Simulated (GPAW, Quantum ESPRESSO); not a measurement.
# AlHO2 (delta-AlOOH, Pmn2_1): the O K absorption edge, part 5 of 6

Do two independent programs agree on the O K edge of AlHO2 (delta-AlOOH, Pmn2_1)? The same cell and functional are run with XSpectra and with GPAW.

Quantum ESPRESSO 7.5 and GPAW 26.7.0; core-hole supercells, plane-wave PAW LDA.

So far. Step 12 (Ground state of the crystal (GPAW)): The mesh shows a gap of 5.91 eV, so the hole is first treated in a charged cell, without the excited electron. Step 13 (Spectrum without a core hole, O atom 3 (GPAW)): Main maxima below 24 eV (height): 8.4 eV (3.22) and 22.4 eV (0.62). 

### Step 15. Spectrum with FCH, O atom 3 (GPAW)

Level of this step: X-ray absorption from dipole matrix elements to empty bands, plane-wave PAW LDA (GPAW).

The holes are 6.3 Å apart. The excited electron is left out and a uniform background balances the charge. After the field has converged, empty bands are computed with the density fixed and the dipole matrix elements are summed.

File xas.py:

```python
import numpy as np
from ase import Atoms
from ase.parallel import parprint, paropen
from gpaw import GPAW, PW, FermiDirac, Mixer, MixerDif, setup_paths
from gpaw.test import gen
setup_paths.insert(0, '.')
gen('O', name='fch1s', xcname='LDA', corehole=(1, 0, 1), write_xml=True)
from gpaw.mpi import world
world.barrier()

atoms = Atoms('Al8O16H8',
    cell=[[0, 4.22417, 4.71247],
     [0, -4.22417, 4.71247],
     [5.66406, -4.22417, 0]],
    scaled_positions=[[0.51245, 0.98755, 0.25],
     [0.01245, 0.48755, 0.25],
     [0.26245, 0.23755, 0.75],
     [0.76245, 0.73755, 0.75],
     [0.36255, 0.63745, 0],
     [0.86255, 0.13745, 0],
     [0.11255, 0.88745, 0.5],
     [0.61255, 0.38745, 0.5],
     [0.0511, 0.8019, 0.25],
     [0.5511, 0.3019, 0.25],
     [0.8011, 0.0519, 0.75],
     [0.3011, 0.5519, 0.75],
     [0.1769, 0.1761, 0],
     [0.6769, 0.6761, 0],
     [0.9269, 0.4261, 0.5],
     [0.4269, 0.9261, 0.5],
     [0.45235, 0.70365, 0.25],
     [0.95235, 0.20365, 0.25],
     [0.20235, 0.95365, 0.75],
     [0.70235, 0.45365, 0.75],
     [0.57865, 0.07735, 0],
     [0.07865, 0.57735, 0],
     [0.32865, 0.32735, 0.5],
     [0.82865, 0.82735, 0.5],
     [0.7166, 0.2668, 0.25],
     [0.2166, 0.7668, 0.25],
     [0.4666, 0.5168, 0.75],
     [0.9666, 0.0168, 0.75],
     [0.6418, 0.8416, 0],
     [0.1418, 0.3416, 0],
     [0.3918, 0.0916, 0.5],
     [0.8918, 0.5916, 0.5]],
    pbc=True)
atoms.calc = calc = GPAW(legacy_gpaw=True, mode=PW(500, force_complex_dtype=True), xc='LDA', setups={8: 'fch1s'},
    kpts={'size': (4, 4, 4), 'gamma': True}, occupations=FermiDirac(0.02),
    charge=0, mixer=Mixer(0.1, 5, 50), maxiter=150,
    convergence={'density': 0.0001, 'eigenstates': 1e-6}, txt='scf.txt')
energy = atoms.get_potential_energy() + calc.get_reference_energy()
ef = calc.get_fermi_level()
out = dict(energy=energy, fermi=ef, forces=atoms.get_forces().tolist())
parprint(f'all-electron energy {energy:.4f} eV, Fermi level {ef:.4f} eV')
ev = np.array([[calc.get_eigenvalues(k, s) for k in range(len(calc.get_ibz_k_points()))] for s in range(calc.get_number_of_spins())])
out['homo'], out['lumo'], out['counts'] = ev[ev < ef].max(), ev[ev > ef].min(), sorted(set((ev < ef).sum((0, 2)).tolist()))
out['filled'] = (ev[:, 0] < ef).sum(1).tolist()

from ase.units import Ha
from gpaw.xas import dipole_matrix_elements
nb = int(calc.get_number_of_electrons() / 2) + 137
top, nb = nb, nb + 8 + nb // 12
nscf = calc.fixed_density(kpts={'size': (4, 4, 4), 'gamma': True}, nbands=nb,
    convergence={'bands': top, 'eigenstates': 5e-3}, maxiter=60, txt='nscf.txt')
cell = atoms.cell.array
ops = [cell.T @ U.T @ np.linalg.inv(cell.T) for U in nscf.wfs.kd.symmetry.op_scc]
filled = [64]  # bands filled in the ground state, by spin
E = np.arange(-6, 34, 0.1)
fwhm = np.interp(E, [4, 25], [0.9, 3.5])
Y, X, zero, highest = 0, 0, 1e9, 1e9
for spin in range(nscf.get_number_of_spins()):
    wfs = nscf.wfs
    mine = wfs.bd.get_slice()  # this rank's bands
    A = dipole_matrix_elements(wfs.setups[8])
    eps = np.zeros((wfs.kd.nibzkpts, nb))
    d = np.zeros((3, A.shape[1], wfs.kd.nibzkpts, nb), complex)
    for kpt in wfs.kpt_u:
        if kpt.s == spin and 8 in kpt.P_ani:
            eps[kpt.k, mine] = kpt.eps_n * Ha
            d[:, :, kpt.k, mine] = (kpt.weight * wfs.nspins / 2) ** 0.5 * np.inner(A, kpt.P_ani[8])
    world.sum(eps)
    world.sum(d)
    T = np.einsum('amkn,bmkn->abkn', d, d.conj()).real
    T = sum(np.einsum('ai,ijkn,bj->abkn', R, T, R) for R in ops) / len(ops)
    empty = np.ones_like(eps, bool) & (np.arange(nb) >= filled[spin])
    zero, highest = min(zero, eps[empty].min()), min(highest, eps[:, top - 1].min())
    lines = [(eps, T, empty)] if spin == 0 else lines + [(eps, T, empty)]
for eps, T, empty in lines:
    f = np.einsum('aakn->akn', T).reshape(3, -1)
    x = eps.ravel() - zero
    w = np.interp(x, E, fwhm) / 2.35482
    g = np.exp(-0.5 * ((E[:, None] - x) / w) ** 2) / (w * (2 * np.pi) ** 0.5)
    Y = Y + (f * empty.ravel()) @ g.T
    X = X + (f * ~empty.ravel()) @ g.T
out.update(E=E.round(2).tolist(), xas=Y.tolist(), xes=X.tolist(), zero=zero, valid=highest - zero, nk=len(eps), nb=nb)
for i in range(0, len(E), 10):
    parprint(f'{E[i]:7.2f}', *(f'{v:10.3e}' for v in Y[:, i]))
import json
with paropen('out.json', 'w') as f:
    json.dump(out, f)
```

Started as:

```console
$ OMP_NUM_THREADS=1 mpirun -n 4 gpaw python xas.py
```

Numbers of over 12 decimals in the logs are rounded to 6 here.

The log of the run:

```text
Input parameters:
  convergence: {density: 0.0001,
                eigenstates: 1e-06}
  kpts: {gamma: True,
         size: (4, 4, 4)}
  maxiter: 150
  mixer: {backend: pulay,
          beta: 0.1,
          method: separate,
          nmaxold: 5,
          weight: 50}
  mode: {ecut: 500.0,
         force_complex_dtype: True,
         name: pw}
  occupations: {fixmagmom: False,
                name: fermi-dirac,
                width: 0.02}
  setups: {8: fch1s}

Initialize ...

[... PAW data sets ...]

Reference energy: -84620.264493  # eV

Spin-paired calculation

[... convergence settings ...]
Symmetries present (total): 1
  [... symmetry matrices ...]

64 k-points: 4 x 4 x 4 Monkhorst-Pack grid + [1/8,1/8,1/8]
36 k-points in the irreducible part of the Brillouin zone
       k-points in crystal coordinates                weights
   0:     0.00000000    0.00000000    0.00000000          1/64
   1:     0.00000000    0.00000000    0.25000000          2/64
   2:     0.00000000    0.00000000    0.50000000          1/64
   3:     0.00000000    0.25000000   -0.25000000          2/64
   4:     0.00000000    0.25000000    0.00000000          2/64
   5:     0.00000000    0.25000000    0.25000000          2/64
   6:     0.00000000    0.25000000    0.50000000          2/64
   7:     0.00000000    0.50000000    0.00000000          1/64
   8:     0.00000000    0.50000000    0.25000000          2/64
   9:     0.00000000    0.50000000    0.50000000          1/64
          ...
  35:     0.50000000    0.50000000    0.50000000          1/64

Wave functions: Plane wave expansion
  Cutoff energy: 500.000 eV
  Number of coefficients (min, max): 5694, 5763
  Pulay-stress correction: 0.000000 eV/Ang^3 (de/decut=0.000000)
  Using FFTW library
  Wavefunction extrapolation:
    Improved wavefunction reuse through dual PAW basis

Occupation numbers: Fermi-Dirac:
  width: 0.0200  # eV

Eigensolver
   Davidson(niter=2)

Densities:
  Coarse grid: 35*35*40 grid
  Fine grid: 70*70*80 grid
  Total Charge: 1.000000

Density mixing:
  Method: separate
  Backend: pulay
  Linear mixing parameter: 0.1
  old densities: 5
  Width of damping distribution: 1.1
  Damping of long wavelength oscillations: 50

[... Hamiltonian set-up ...]
Number of atoms: 32
Number of atomic orbitals: 104
Number of bands in calculation: 81
Number of valence electrons: 128
Bands to converge: occupied

... initialized

Initializing position-dependent things.

Density initialized from atomic densities
Creating initial wave functions:
  81 bands from LCAO basis set

          HO Al OHO
            Al     Al
             O H    O H
          AlO OO Al  O
            H      H
          O O AlOO O
           O
            Al     Al

Atomic positions and initial magnetic moments

Positions:
   0 Al     1.416015   -3.062946    7.068705    ( 0.0000,  0.0000,  0.0000)
   1 Al     1.416015   -3.062946    2.356235    ( 0.0000,  0.0000,  0.0000)
   2 Al     4.248045   -3.062946    2.356235    ( 0.0000,  0.0000,  0.0000)
   3 Al     4.248045   -3.062946    7.068705    ( 0.0000,  0.0000,  0.0000)
   4 Al     0.000000   -1.161224    4.712470    ( 0.0000,  0.0000,  0.0000)
   5 Al     0.000000    3.062946    4.712470    ( 0.0000,  0.0000,  0.0000)
   6 Al     2.832030   -5.385394    4.712470    ( 0.0000,  0.0000,  0.0000)
[...]
29 H      0.000000   -0.843989    2.278008    ( 0.0000,  0.0000,  0.0000)
  30 H      2.832030   -0.843989    2.278008    ( 0.0000,  0.0000,  0.0000)
  31 H      2.832030   -0.843989    6.990478    ( 0.0000,  0.0000,  0.0000)

Unit cell:
           periodic     x           y           z      points  spacing
  1. axis:    yes    0.000000    4.224170    4.712470    35     0.1571
  2. axis:    yes    0.000000   -4.224170    4.712470    35     0.1571
  3. axis:    yes    5.664060   -4.224170    0.000000    40     0.1416

  Lengths:   6.328585   6.328585   7.065776
  Angles:   66.481829 113.518171  83.744912

Effective grid spacing dv^(1/3) = 0.1663

iter:   1  -268.011507
iter:   2  -260.055919   -1.36  -0.79
iter:   3  -249.948073   -0.95  -0.89
iter:   4  -249.904527   -1.80  -1.23
iter:   5  -249.703135   -1.97  -1.47
iter:   6  -249.665142   -2.85  -2.21
iter:   7  -249.640958c  -3.66  -2.29
iter:   8  -249.643212c  -3.74  -2.65
iter:   9  -249.638212c  -4.02  -2.74
iter:  10  -249.638023c  -5.61  -3.20
iter:  11  -249.637952c  -6.28c -3.41
iter:  12  -249.637982c  -5.74  -3.51
iter:  13  -249.637947c  -5.95  -3.59
iter:  14  -249.637940c  -6.28c -3.89
iter:  15  -249.637926c  -6.59c -3.97
iter:  16  -249.637926c  -7.75c -4.47c

Converged after 16 iterations.

Dipole moment: (-0.595385, -0.698872, 1.518213) |e|*Ang

Energy contributions relative to reference atoms: (reference = -84620.264493)

Kinetic:       +173.688835
Potential:     -178.883605
External:        +0.000000
XC:            -244.838045
Entropy (-ST):   -0.000000
Local:           +0.394890
SIC:             +0.000000
--------------------------
Free energy:   -249.637926
Extrapolated:  -249.637926

Showing only first 2 kpts
 Kpt  Band  Eigenvalues  Occupancy
  0    62      4.93905    2.00000
  0    63      5.21253    2.00000
  0    64     10.66219    0.00000
  0    65     13.79022    0.00000

  1    62      4.89065    2.00000
  1    63      5.10788    2.00000
  1    64     11.26180    0.00000
[...]
Fermi level: 6.00076

Gap: 5.450 eV
Transition (v -> c):
  (s=0, k=0, n=63, [0.00, 0.00, 0.00]) -> (s=0, k=0, n=64, [0.00, 0.00, 0.00])
No difference between direct/indirect transitions

Forces in eV/Ang:
  0 Al    0.00000   -0.50829    0.46148
  1 Al    0.00000    1.57560   -2.59760
  2 Al    0.05758   -0.11247   -0.26735
  3 Al   -0.05758   -0.11247   -0.26735
  4 Al   -0.35453    0.51358   -0.23590
  5 Al   -2.52959   -1.84977    1.04885
  6 Al    2.52959   -1.84977    1.04885
[...]
29 H     0.06374   -0.15093    0.09293
 30 H    -0.06374   -0.15093    0.09293
 31 H     0.23035   -0.31023   -0.00948
Scalar-relativistic atomic LDA calculation for O (Oxygen, Z=8)
Core hole in 1s state (1s occupation: 1.0)
300 radial gridpoints.
|------------------------------------------------|
|------------------------------------------------|
[... the atom generator's iteration count ...]

Energy contributions:
-------------------------
Kinetic:      +54.046737
XC:            -5.876031
Potential:   -102.458324
-------------------------
Total:        -54.287618

state      eigenvalue         ekin         rmax
-----------------------------------------------
1s^1.0 :   -21.731873    30.611423        0.127
2s^2.0 :    -1.594915     4.066245        0.801
2p^4.0 :    -1.067100     3.825706        0.682
-----------------------------------------------
(units: Bohr and Hartree)

Generating PAW setup
Kinetic energy of the core from tauc = 30.636371
Cutoffs:
rc(s)=1.300
rc(p)=1.130
rc(d)=1.170
rc(vbar)=1.300
rc(comp)=1.260
rc(nct)=1.300

Kinetic energy of the core states: 30.611423
Charge: 1.0
Core electrons: 1.0
Valence electrons: 6.0
Pseudo-core charge: 0.000198
Shape function alpha=6.299
Pseudo-electron charge 5.280306
state    eigenvalue         norm
--------------------------------
2s(2) :    -1.594915     1.065643
*s    :    -0.594915
2p(4) :    -1.067100     0.787205
*p    :    -0.067100
*d    :     0.000000
--------------------------------

Diagonalizing with gridspacing h=0.050

state   all-electron     PAW
-------------------------------
2s:      -1.594915    -1.596334
2p:      -1.067100    -1.073375
*d:                   -0.060686
*f:                   -0.013559
-------------------------------
all-electron energy -84869.9024 eV, Fermi level 6.0008 eV
[...]
31.00  6.299e-05  4.873e-05  5.553e-05
  32.00  5.887e-05  5.375e-05  5.830e-05
  33.00  4.929e-05  5.503e-05  5.676e-05
```

The O K spectrum, O atom 3, full core hole (charged cell) (energy from the lowest empty level; intensity scaled to a mean of 1 over the first 20 eV; polarised curves are means over the symmetry-equivalent atoms):

| E (eV) | isotropic | ε ∥ x | ε ∥ y | ε ∥ z |
| --- | --- | --- | --- | --- |
| -2.0 | 0.00 | 0.00 | 0.00 | 0.00 |
| -1.0 | 0.00 | 0.00 | 0.00 | 0.00 |
| 0.0 | 0.01 | 0.01 | 0.01 | 0.01 |
| 1.0 | 0.13 | 0.05 | 0.16 | 0.17 |
| 2.0 | 0.64 | 0.50 | 0.68 | 0.75 |
| 3.0 | 3.89 | 3.72 | 3.97 | 3.99 |
| 4.0 | 2.98 | 2.63 | 3.69 | 2.62 |
| 5.0 | 2.17 | 1.67 | 2.52 | 2.31 |
| 6.0 | 1.94 | 1.44 | 2.14 | 2.26 |
| 7.0 | 2.05 | 1.65 | 2.63 | 1.87 |
| 8.0 | 1.23 | 0.95 | 1.71 | 1.02 |
| 9.0 | 0.74 | 0.72 | 0.85 | 0.65 |
| 10.0 | 0.48 | 0.50 | 0.49 | 0.46 |
| 11.0 | 0.30 | 0.30 | 0.24 | 0.36 |
| 12.0 | 0.20 | 0.27 | 0.10 | 0.23 |
| 13.0 | 0.26 | 0.46 | 0.09 | 0.22 |
| 14.0 | 0.33 | 0.56 | 0.15 | 0.29 |
| 15.0 | 0.36 | 0.45 | 0.25 | 0.37 |
| 16.0 | 0.39 | 0.36 | 0.39 | 0.42 |
| 17.0 | 0.43 | 0.35 | 0.49 | 0.43 |
| 18.0 | 0.47 | 0.41 | 0.54 | 0.45 |
| 19.0 | 0.50 | 0.49 | 0.54 | 0.48 |
| 20.0 | 0.54 | 0.58 | 0.53 | 0.52 |
| 21.0 | 0.58 | 0.64 | 0.53 | 0.56 |
| 22.0 | 0.59 | 0.66 | 0.55 | 0.56 |
| 23.0 | 0.55 | 0.63 | 0.52 | 0.50 |
| 24.0 | 0.48 | 0.57 | 0.44 | 0.43 |
| 25.0 | 0.44 | 0.54 | 0.38 | 0.41 |
| 26.0 | 0.46 | 0.57 | 0.37 | 0.43 |
| 27.0 | 0.50 | 0.63 | 0.40 | 0.48 |
| 28.0 | 0.54 | 0.68 | 0.43 | 0.51 |

Main maxima below 24 eV (height): 3.3 eV (4.49), 6.7 eV (2.13) and 21.8 eV (0.59). 

The hole costs E(hole) − E(ground) = 527.99 eV, and the lowest empty level of the hole cell on the spectrum's mesh lies at 10.66 eV, which puts the zero at 538.65 eV. With the free-atom term of -8.83 eV for this edge, the photon energy is 529.82 eV.

(Part 5 of 6 ends here.)

[Banner, clock and machine lines of the logs are left out without a mark of their own.]

[Logs are printed without paths, hosts, clocks, repeated set-up lines and the standing remarks that a program may print on its own settings, such as how far it seeks lower states.]

[Hosts, paths, dates, database ids (printed as entryN), source tags and the programs' standing remarks are cut or masked in the printed files.]

[Lists of maxima count a maximum above −3 eV only where it reaches 4 % of the highest in the window and stands out from its surroundings by 2 % of it (1.5 % where it reaches 55 %); shoulders and weaker maxima are passed over, and of the rest the first, up to two pre-edge ones and the few strongest are named.]
